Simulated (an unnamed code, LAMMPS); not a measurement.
# Mg2+ triflate in trimethyl phosphate and diglyme at 340 K (131 atoms): cheaper and dearer calculations compared

Aim: see how far forces, energy, pressure and gap of Mg2+ triflate in trimethyl phosphate and diglyme at 340 K (131 atoms) move when the settings change, and what each change costs. A setting counts as converged where the r.m.s. difference of forces stays under 1 % of the r.m.s. force.

Main program and level: unnamed code; Kohn-Sham DFT, PBE+D3(BJ), PAW (set soft_2), plane waves.

## 1. The starting structure

The cell holds 131 atoms: 26 C, 28 O, 64 H, 4 P, 2 S, 6 F and 1 Mg. Cell: a = 11.605 Å, b = 11.605 Å, c = 11.605 Å, α = 90.0°, β = 90.0°, γ = 90.0°. 4 trimethyl phosphate, 2 diglyme, 1 Mg2+, 2 triflate placed at random, at 1.22 g/cm³; overlaps pushed apart, then 10 ps at 550 K with divalent ions of Li, Roberts, Chakravorty and Merz (J. Chem. Theory Comput. 9, 2733 (2013)); MMFF94 bonds, angles, torsions, charges and radii (Halgren, J. Comput. Chem. 17, 490 (1996)) in harmonic and 12-6 forms; charges of ions scaled by 0.8. Snapshot after 30 ps at 340 K and fixed volume.

What the set-up can't give: The network of contacts between molecules at the start is that of the classical potential that made the cell, and needn't be the one that DFT or experiment would give. The density was typed from a rule of thumb and may lie off the real one at this temperature. Only the Γ point is sampled in the main run, in a cell whose shortest periodic width is 12 Å.

## 2. The classical run that made the cell

A classical potential makes the cell.

This step: classical MD, divalent ions of Li, Roberts, Chakravorty and Merz (J. Chem. Theory Comput. 9, 2733 (2013)); MMFF94 bonds, angles, torsions, charges and radii (Halgren, J. Comput. Chem. 17, 490 (1996)) in harmonic and 12-6 forms; charges of ions scaled by 0.8 (LAMMPS 22 Jul 2025 - Update 4).

in.lmp reads:

```
# Mg2+ triflate in trimethyl phosphate and diglyme
units real
atom_style full
boundary p p p
bond_style harmonic
angle_style harmonic
dihedral_style opls
improper_style harmonic
special_bonds lj 0 0 0.5 coul 0 0 0.75
read_data data.lmp
neigh_modify delay 0 every 1 check yes one 4000
comm_modify cutoff 12.0
timestep 0.5
thermo_style custom step time temp pe press density
thermo_modify norm yes
# push overlapping molecules apart
pair_style soft 2.6
pair_coeff * * 0.0
variable a equal ramp(1,60)
fix ad all adapt 1 pair soft a * * v_a
velocity all create 550 82305 mom yes dist gaussian
fix lim all nve/limit 0.03
fix lan all langevin 550 550 50 82306 zero yes
thermo 1000
run 3000 post no
unfix ad
pair_style lj/cut/coul/long 9.0
pair_modify mix arithmetic tail yes
pair_coeff 1 1 0.0678 3.3680   # C
pair_coeff 2 2 0.0763 3.0430   # O
pair_coeff 3 3 0.0216 2.5400   # H
pair_coeff 4 4 0.2596 3.1940   # P
pair_coeff 5 5 0.0763 3.0960   # O
pair_coeff 6 6 0.2681 3.4180   # S
# [... 20 lines left out ...]
compute msd all msd com yes
thermo 7500
fix md all nvt temp 340 340 100
run 30000 post no
print "== T340: mean square displacement over the hold $(c_msd[4]:%.2f) A^2"
unfix md
uncompute msd
write_dump all custom T340.dump id type xs ys zs modify sort id
```

Run with:

```
lmp -in in.lmp -log none -nocite
```

Numbers of over 12 decimals in the logs are rounded to 6 here.

Output:

```text
LAMMPS (22 Jul 2025 - Update 4)
Reading data file ...
  orthogonal box = (0 0 0) to (11.60494 11.60494 11.60494)
  131 atoms
  orthogonal box = (0 0 0) to (11.60494 11.60494 11.60494)
  122 bonds
  210 angles
  162 dihedrals
WARNING: Bond/angle/dihedral extent > half of periodic box length
   Step          Time           Temp          PotEng         Press         Density
         0   0              550            0.7941631      3052.5728      1.222999
      1000   500            506.59087      2.0141006      12318.364      1.222999
      2000   1000           547.66882      2.1421216      9248.9512      1.222999
[... 44 lines left out ...]
WARNING: Bond/angle/dihedral extent > half of periodic box length
   Step          Time           Temp          PotEng         Press         Density
[... 2 lines left out ...]
     30000   29000          343.31607     -2.6092823     -6180.395       1.222999
     37500   36500          314.5847      -2.5682489     -3647.712       1.222999
     45000   44000          360.47409     -2.5502527      2478.5862      1.222999
     47000   46000          302.33883     -2.6698007     -246.95966      1.222999
WARNING: Bond/angle/dihedral extent > half of periodic box length
== T340: mean square displacement over the hold 4.50 A^2
```

The input also reads data.lmp (atoms, bonds and types; not printed here).

## 3. Plane-wave single point

This run is the reference for what follows, at a cutoff of 420 eV.

input.yaml reads:

```yaml
crystal:
  lattice:
    - [11.60494, 0.0, 0.0]
    - [0.0, 11.60494, 0.0]
    - [0.0, 0.0, 11.60494]
  atoms:
    - { symbol: C, position: [0.72903, 0.04477, 0.31764] }
    - { symbol: O, position: [0.63227, 0.10826, 0.28193] }
    - { symbol: C, position: [0.58497, 0.17872, 0.37621] }
    - { symbol: C, position: [0.48386, 0.25072, 0.32929] }
    - { symbol: O, position: [0.51654, 0.32201, 0.23118] }
    - { symbol: C, position: [0.53813, 0.43507, 0.26706] }
    - { symbol: C, position: [0.56421, 0.51101, 0.16617] }
    - { symbol: O, position: [0.49318, 0.49279, 0.07081] }
    - { symbol: C, position: [0.52427, 0.57481, 0.98662] }
    - { symbol: H, position: [0.73914, 0.9756, 0.25474] }
    - { symbol: H, position: [0.72226, 0.01106, 0.40842] }
    - { symbol: H, position: [0.8084, 0.09624, 0.31495] }
    - { symbol: H, position: [0.547, 0.11675, 0.438] }
    - { symbol: H, position: [0.64944, 0.22666, 0.42412] }
    - { symbol: H, position: [0.4162, 0.19545, 0.30225] }
    - { symbol: H, position: [0.44618, 0.29616, 0.40108] }
    - { symbol: H, position: [0.60886, 0.43572, 0.32625] }
    - { symbol: H, position: [0.45603, 0.46533, 0.30302] }
    - { symbol: H, position: [0.56537, 0.5973, 0.20093] }
    - { symbol: H, position: [0.65154, 0.48261, 0.14834] }
    - { symbol: H, position: [0.45209, 0.57197, 0.92667] }
    - { symbol: H, position: [0.59214, 0.54375, 0.93472] }
    - { symbol: H, position: [0.55196, 0.65866, 0.00442] }
    - { symbol: C, position: [0.47444, 0.95415, 0.77614] }
    - { symbol: O, position: [0.50809, 0.06806, 0.79283] }
    - { symbol: C, position: [0.42156, 0.15051, 0.74521] }
    - { symbol: C, position: [0.4507, 0.27268, 0.78653] }
    - { symbol: O, position: [0.41597, 0.2912, 0.90182] }
    - { symbol: C, position: [0.30386, 0.34307, 0.89844] }
    - { symbol: C, position: [0.22258, 0.32917, 0.00556] }
    - { symbol: O, position: [0.30204, 0.36026, 0.10134] }
    - { symbol: C, position: [0.23599, 0.38366, 0.20198] }
    [... 93 atom lines left out ...]
    - { symbol: O, position: [0.27059, 0.05092, 0.9687] }
    - { symbol: C, position: [0.37146, 0.91365, 0.13031] }
    - { symbol: F, position: [0.47474, 0.88824, 0.07845] }
    - { symbol: F, position: [0.30463, 0.81446, 0.10932] }
    - { symbol: F, position: [0.39376, 0.90338, 0.24422] }
    - { symbol: Mg, position: [0.47002, 0.30653, 0.06431] }
kpoints:
  mp_grid: { grid: [1, 1, 1] }
hamiltonian:
  xc: pbe
  dispersion: d3bj
scf:
  occupations: { method: fixed }
output:
  forces: true
  stress: true
  populations: intrinsic
  dos:
    method: { smearing: { sigma: 0.08 } }
    de: 0.1
    projected: { site_lists: { C: [C], F: [F], H: [H], Mg: [Mg], O: [O] } }
  eigenvalues: true
  write_density: true
  write_potential: true
  volumetric_format: npy
  elf: true
```

Run with:

```
dft run input.yaml --threads 8 --pin off --max-ram 15872MiB --backend cpu --events-out ev --progress --plain --runs-dir out
```

Output:

```text
Engine: dft, x86_64-unknown-linux-gnu
Pseudopotentials: kind: paw
Pseudopotential: C, paw, valence charge 4, recommended cutoff 420 eV (normal), C.paw
Pseudopotential: O, paw, valence charge 6, recommended cutoff 420 eV (normal), O.paw
Pseudopotential: H, paw, valence charge 1, recommended cutoff 420 eV (normal), H.paw
Pseudopotential: P, paw, valence charge 5, recommended cutoff 420 eV (normal), P.paw
Pseudopotential: S, paw, valence charge 6, recommended cutoff 420 eV (normal), S.paw
Pseudopotential: F, paw, valence charge 7, recommended cutoff 420 eV (normal), F.paw
Pseudopotential: Mg, paw, valence charge 10, recommended cutoff 420 eV (normal), Mg.paw
Functional definition: PBE
  parameter kappa = 0.804
  parameter beta = 0.066725
  exchange = pbe_x(kappa = kappa, mu = beta*pi^2/3)
  correlation = pbe_c(beta = beta)
Crystal: 131 atoms, lattice volume = 1562.891 Å³
Basis set: ecut = 420 eV, 30647 PW (Γ), exchange–correlation on 160×160×160 points (8 copies of the dense FFT grid, shifted against one another)
Bands: 341, of which v1, the nominal top of the filled ones, is band 210 counted from 1 (209 counted from 0)
Symmetry: 1 space group operations
Space group: P1 (ITA 1), of the structure as read, at distance tolerance 1.2e-4 Å
k-points: 1
Non-local potential: C, projectors of the file, l = 0: 2, l = 1: 2, l = 2: 1
Non-local potential: O, projectors of the file, l = 0: 2, l = 1: 2, l = 2: 1
Non-local potential: H, projectors of the file, l = 0: 2, l = 1: 1
Non-local potential: P, projectors of the file, l = 0: 2, l = 1: 2, l = 2: 2
Non-local potential: S, projectors of the file, l = 0: 2, l = 1: 2, l = 2: 2
Non-local potential: F, projectors of the file, l = 0: 2, l = 1: 2, l = 2: 1
Non-local potential: Mg, projectors of the file, l = 0: 3, l = 1: 2, l = 2: 1
PAW form: soft (Blöchl's): semilocal exchange-correlation on the pseudo side does not see the compensation charge
PAW one-centre angular grid: C, 110 points (default); XC on 64 Gauss nodes
PAW one-centre angular grid: O, 110 points (default); XC on 64 Gauss nodes
PAW one-centre angular grid: H, 110 points (default); XC on 64 Gauss nodes
PAW one-centre angular grid: P, 110 points (default); XC on 64 Gauss nodes
PAW one-centre angular grid: S, 110 points (default); XC on 64 Gauss nodes
PAW one-centre angular grid: F, 110 points (default); XC on 64 Gauss nodes
PAW one-centre angular grid: Mg, 110 points (default); XC on 64 Gauss nodes
Initial density: superposition of atomic densities (neutral atoms: chi_scale 0, normalization atom), corrected by the library's trained network
Initial wavefunctions: pseudopotential atomic-orbital guess
Functional: x = pbe(κ = 0.804, μ = 0.219515), c = pbe(β = 0.066725)
SCF iter   1: F=—  HF=-35030.969126 eV  |F-HF|=—  |Δ(HF+E_count)|=         —  Δρ=4.98e-3  dr2=5.19e-1  ethr=1.77e-3  ⟨swp⟩=5.0  Hψ=1285  notcnv=0  defer=127
preconditioner: auto → Resta (q_TF=auto, 2.192 Å⁻¹)  ε∞=2.4  [insulator: Δε(μ)=4.785 eV  Ē_g=16.124 eV  n_scr=256 (ndim 8)  ℏωp=18.7 eV  f_vac=0.308  ε∞_Penn≈2.4]
SCF iter   2: F=—  HF=-35030.837763 eV  |F-HF|=—  |Δ(HF+E_count)|=   1.31e-1  Δρ=2.64e-3  dr2=1.17e-1  ethr=1.24e-4  ⟨swp⟩=3.0  Hψ=475  notcnv=0  defer=129
SCF iter   3: F=—  HF=-35030.829192 eV  |F-HF|=—  |Δ(HF+E_count)|=   8.57e-3  Δρ=1.36e-3  dr2=3.85e-2  ethr=2.78e-5  ⟨swp⟩=3.0  Hψ=429  notcnv=0  defer=129
SCF iter   4: F=—  HF=-35030.821836 eV  |F-HF|=—  |Δ(HF+E_count)|=   7.36e-3  Δρ=5.24e-4  dr2=5.23e-3  ethr=9.16e-6  ⟨swp⟩=3.0  Hψ=413  notcnv=0  defer=129
SCF iter   5: F=—  HF=-35030.820898 eV  |F-HF|=—  |Δ(HF+E_count)|=   9.38e-4  Δρ=3.55e-4  dr2=1.96e-3  ethr=1.24e-6  ⟨swp⟩=3.0  Hψ=640  notcnv=0  defer=129
SCF iter   6: F=—  HF=-35030.820408 eV  |F-HF|=—  |Δ(HF+E_count)|=   4.91e-4  Δρ=9.75e-5  dr2=1.40e-4  ethr=4.66e-7  ⟨swp⟩=2.0  Hψ=414  notcnv=0  defer=129
SCF iter   7: F=—  HF=-35030.820408 eV  |F-HF|=—  |Δ(HF+E_count)|=   1.31e-7  Δρ=3.94e-5  dr2=2.41e-5  ethr=3.32e-8  ⟨swp⟩=3.0  Hψ=442  notcnv=0  defer=129
SCF iter   8: F=—  HF=-35030.820583 eV  |F-HF|=—  |Δ(HF+E_count)|=   1.75e-4  Δρ=1.94e-5  dr2=5.39e-6  ethr=5.73e-9  ⟨swp⟩=2.0  Hψ=427  notcnv=0  defer=128
SCF iter   9: F=—  HF=-35030.820582 eV  |F-HF|=—  |Δ(HF+E_count)|=   1.20e-6  Δρ=6.61e-6  dr2=6.65e-7  ethr=1.28e-9  ⟨swp⟩=3.0  Hψ=421  notcnv=0  defer=128
SCF iter  10: F=—  HF=-35030.820582 eV  |F-HF|=—  |Δ(HF+E_count)|=   7.78e-8  Δρ=3.58e-6  dr2=1.83e-7  ethr=1.58e-10  ⟨swp⟩=3.0  Hψ=432  notcnv=0  defer=128
SCF iter  11: F=-35030.820582 eV  HF=-35030.820582 eV  |F-HF|=5.52e-9  |Δ(HF+E_count)|=   3.76e-8  Δρ=1.03e-6  dr2=1.65e-8  ethr=2.38e-11  ⟨swp⟩=27.0  Hψ=3672  notcnv=0
SCF 1 converged in 11 iterations: F = -35030.820582 eV  dr2 = 1.65e-8
  greatest PAW one-centre occupation: 1.000 electrons in one spin orbital (limit 2), on the Mg atom at site 130 (counted from 0), in its partial waves of l = 0
WARN: The input density's exchange-correlation potential varies sharply where the density is thin. Do not read a vacuum level from v_tot or v_xc, or from such a field of the output density. On a cell that repeats whose density bears no net charge and no dipole along the vacuum's axis use v_es (v_loc + v_h of the components); [...]
SCF converged after 11 iterations
Free energy (F): -35030.820582 eV
Harris-Foulkes:  -35030.820582 eV  (|F-HF|=5.52e-9)
Internal energy: -35030.820582 eV  (E = F + TS)
E sigma→0 (E₀):  -35030.820582 eV
Fermi energy:    -0.466805 eV
--- Per-component energies (eV) ---
  E_band       = -4014.705020
  E_kinetic    = 10055.854003
  E_local      = -43341.834229  (includes V_loc(G=0)·N_el)
  E_nonlocal   = 2869.413229
  E_hartree    = 17046.885936
  E_xc         = -4840.566242
  E_vxc        = -5995.634542  (∫ρ·V_xc dr)
  E_paw        = -12026.129748  (= ΣΔE_a)
  E_vpaw       = -1696.266566  (= ΣTr[D̂ρ^β])
  E_aug_tail   = -0.008023  (compensation charges beyond the density's cutoff)
  E_ewald      = -4787.642590
  E_disp       = -6.792917  (pairwise vdW)
  E_smearing   = -0.000000  (= −TS)
  E_closure    = 0.000000  (closes the sum)
  Σ components = -35030.820582   (vs F -35030.820582, Δ=0.00e0)
--- Forces (eV/Å), atoms counted from 1 ---
  atom   1  C      0.32584537    -0.21377929     0.47954520
  atom   2  O     -0.72431546     1.17849428     1.07955508
  atom   3  C     -0.75702695    -1.20393894    -1.34283244
  atom   4  C      1.46311345    -0.83068552     0.02214692
  atom   5  O     -0.33640746    -1.23457959     0.61929802
  atom   6  C     -1.88700682     0.97654150    -0.25418615
  atom   7  C      1.68857026    -1.30764307     1.42500780
  atom   8  O     -0.02910820     0.53999370     1.09447347
  atom   9  C     -1.54867468    -1.70027439    -2.62929009
  atom  10  H      0.07788390    -0.37468315     0.13961808
  atom  11  H     -0.19071134    -0.03352103    -0.67391155
  atom  12  H      0.11959014     0.24217044     0.04871126
  atom  13  H     -0.06834825     0.14374236     0.18138305
  atom  14  H      0.47911115     0.50396168    -0.14047362
[...]
atom 130  F     -0.27264735     1.02137938     0.16644968
  atom 131  Mg     0.62684746    -0.92982971     0.00171740
  max |Σ_I F_I| component: 7.94e-5 eV/Å
--- Stress (GPa, compression-positive) ---
        0.902658       0.368090      -0.450950
        0.368091       0.622456      -0.477142
       -0.450951      -0.477142       1.527496
  P = ⅓ Tr σ = 1.0175 GPa (10.175 kbar)
--- Band table (eV) ---
  k-point 0: bands = ["-74.7675", "-41.5403", "-41.5286", "-41.5126", [... 325 levels ...], "10.2489", "10.2723", "10.2850", "10.3404", "10.3626", "10.3833", "10.4941", "10.5288", "10.5854", "10.5990", "10.6612", "10.6711"]
--- intrinsic populations: 131 sites ---
  site symbol       q [e]
     0      C      4.2990
     1      O      6.3884
     2      C      4.1319
[...]
130     Mg      8.3787
  spilling = -0.000000 (of n_electrons = 420.000000)
```

The job ended after 12 s (8 threads of AMD EPYC 7R43, shared host; peak memory 2 GiB; 82 s of CPU time).

The program notes that the exchange-correlation potential is rough where the density is thin.

Numbers from this run:

```yaml
free_energy: -35030.8206 eV
free_energy_per_atom: -267.4108 eV/atom
scf_cycles: 11
pressure: 1.018 GPa
r_m_s_force_component: 0.9835 eV/Å
longest_force: 5.356 eV/Å
fermi_energy: -0.4668 eV
spacing_of_highest_filled_and_lowest_empty_level: 4.413 eV
```

The r.m.s. force component of 0.98 eV/Å and the pressure of 1.0 GPa set the scale for the differences below.

## 4. K-mesh 2×2×2

Large cells are often run on few k-points; this run checks whether the reference had enough.

input.yaml, the sections that differ from step 3:

```yaml
kpoints:
  mp_grid: { grid: [2, 2, 2] }
output:
  forces: true
  stress: true
  populations: intrinsic
  dos:
    method: { smearing: { sigma: 0.1 } }
    de: 0.1
    projected: { site_lists: { C: [C], F: [F], H: [H], Mg: [Mg], O: [O] } }
  eigenvalues: true
# crystal, hamiltonian, scf: as in step 3
```

Output:

```text
[...]
Crystal: 131 atoms, lattice volume = 1562.891 Å³
Basis set: ecut = 420 eV, 30647 PW (Γ), exchange–correlation on 160×160×160 points (8 copies of the dense FFT grid, shifted against one another)
Bands: 341, of which v1, the nominal top of the filled ones, is band 210 counted from 1 (209 counted from 0)
Symmetry: 1 space group operations
[...]
k-points: 8
[...]
SCF iter   1: F=—  HF=-35030.944576 eV  |F-HF|=—  |Δ(HF+E_count)|=         —  Δρ=4.99e-3  dr2=5.19e-1  ethr=1.77e-3  ⟨swp⟩=5.0  Hψ=10417  notcnv=0  defer=1014
[...]
SCF iter  10: F=—  HF=-35030.797485 eV  |F-HF|=—  |Δ(HF+E_count)|=   7.11e-8  Δρ=3.44e-6  dr2=1.71e-7  ethr=1.47e-10  ⟨swp⟩=2.9  Hψ=3311  notcnv=0  defer=1023
SCF iter  11: F=-35030.797485 eV  HF=-35030.797485 eV  |F-HF|=8.50e-9  |Δ(HF+E_count)|=   3.44e-8  Δρ=1.12e-6  dr2=1.95e-8  ethr=2.38e-11  ⟨swp⟩=19.6  Hψ=22542  notcnv=0
SCF 1 converged in 11 iterations: F = -35030.797485 eV  dr2 = 1.95e-8
[...]
SCF converged after 11 iterations
Free energy (F): -35030.797485 eV
[...]
Internal energy: -35030.797485 eV  (E = F + TS)
E sigma→0 (E₀):  -35030.797485 eV
Fermi energy:    -0.465620 eV
[...]
Σ components = -35030.797485   (vs F -35030.797485, Δ=0.00e0)
--- Forces (eV/Å), atoms counted from 1 ---
  atom   1  C      0.32509356    -0.21437679     0.47917273
  atom   2  O     -0.72466776     1.17900236     1.08051444
  atom   3  C     -0.75684748    -1.20357238    -1.34427834
  atom   4  C      1.46337442    -0.83035315     0.02209908
[...]
atom 131  Mg     0.62603635    -0.92988183     0.00115367
  max |Σ_I F_I| component: 8.33e-5 eV/Å
--- Stress (GPa, compression-positive) ---
        0.901807       0.366940      -0.452264
        0.366941       0.622703      -0.476869
       -0.452265      -0.476870       1.529607
  P = ⅓ Tr σ = 1.0180 GPa (10.180 kbar)
--- Band table (eV; the first three rows and the last of 8) ---
[...]
--- intrinsic populations: 131 sites ---
  site symbol       q [e]
     0      C      4.2990
     1      O      6.3884
     2      C      4.1320
[...]
130     Mg      8.3787
  spilling = 0.000000 (of n_electrons = 420.000000)
```

Run time: 93 s. Hardware: 8 threads; peak memory 12 GiB; 12 min of CPU time.

The program notes that it cut back its work space to fit the memory limit.

Forces differ from the reference by 1.5 meV/Å r.m.s., 0.15 % of their size, well within a tolerance of 1 %; the energy by +0.18 meV/atom. It took 93 s and 11 cycles; the reference's time can't be set against it, since the two runs asked for unlike analyses.

[end of part 1 of 3]

[Logs are printed without paths, hosts, clocks, repeated set-up lines and the standing remarks that a program may print on its own settings, such as how far it seeks lower states.]

[Hosts, paths, dates, database ids (printed as entryN), source tags and the programs' standing remarks are cut or masked in the printed files.]

[The MMFF94 radii named for the starting cell were scaled by 0.96; in molecules described by MMFF94, hydrogen bound to N, O or S took a small fixed 12-6 site in their place.]
